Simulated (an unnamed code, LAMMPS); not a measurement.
## Free surface of aqueous Sr2+ and acetate, 4.6 mol of salt per kg of water at 360 K (102 atoms): a reference run and its variants

The cell holds 102 atoms: 8 C, 32 O, 60 H and 2 Sr. Cell: a = 10.022 Å, b = 10.022 Å, c = 21.418 Å, α = 90.0°, β = 90.0°, γ = 90.0°. 24 H2O, 2 Sr2+, 4 acetate placed at random, at 1.48 g/cm³, as a film with 12 Å of vacuum; overlaps pushed apart, then 10 ps at 400 K with divalent ions of Li, Roberts, Chakravorty and Merz (J. Chem. Theory Comput. 9, 2733 (2013)); MMFF94 bonds, angles, torsions, charges and radii (Halgren, J. Comput. Chem. 17, 490 (1996)) in harmonic and 12-6 forms; SPC/E water (Berendsen, Grigera and Straatsma, J. Phys. Chem. 91, 6269 (1987)). Snapshot after 20 ps at 360 K and fixed volume. Vacuum lies along c.

Geometry: as in the input.

Reference run: Kohn-Sham DFT, PBE+D3(BJ), PAW (set soft_2), plane waves (unnamed code), cutoff 420 eV, Γ point, fixed occupations.

- r.m.s. force component: 0.7972 eV/Å
- gap (highest filled to lowest empty level): 3.758 eV
- SCF cycles: 9
- time: 37 s on 4 threads of Arm Neoverse N1, shared host

Variants, in no order:
A. charge +1 (smearing 0.025 eV, spin polarised)
B. support functions low
C. k-mesh 2×2×1
D. functional revPBE+D3(BJ)
E. functional PBE0+D3(BJ)

**Question.** Rank the variants by how far their forces lie from the reference's, least first.

C, B, D, A, E.

| variant | Δ force, r.m.s. (meV/Å) | share of r.m.s. force (%) |
| --- | --- | --- |
| C. k-mesh 2×2×1 | 2.27 | 0.285 |
| B. support functions low | 10.7 | 1.34 |
| D. functional revPBE+D3(BJ) | 54.4 | 6.83 |
| A. charge +1 (smearing 0.025 eV, spin polarised) | 96.2 | 12.1 |
| E. functional PBE0+D3(BJ) | 347 | 43.6 |

[Hosts, paths, dates, database ids (printed as entryN), source tags and the programs' standing remarks are cut or masked in the printed files.]

[The MMFF94 radii named for the starting cell were scaled by 0.96; in molecules described by MMFF94, hydrogen bound to N, O or S took a small fixed 12-6 site in their place.]
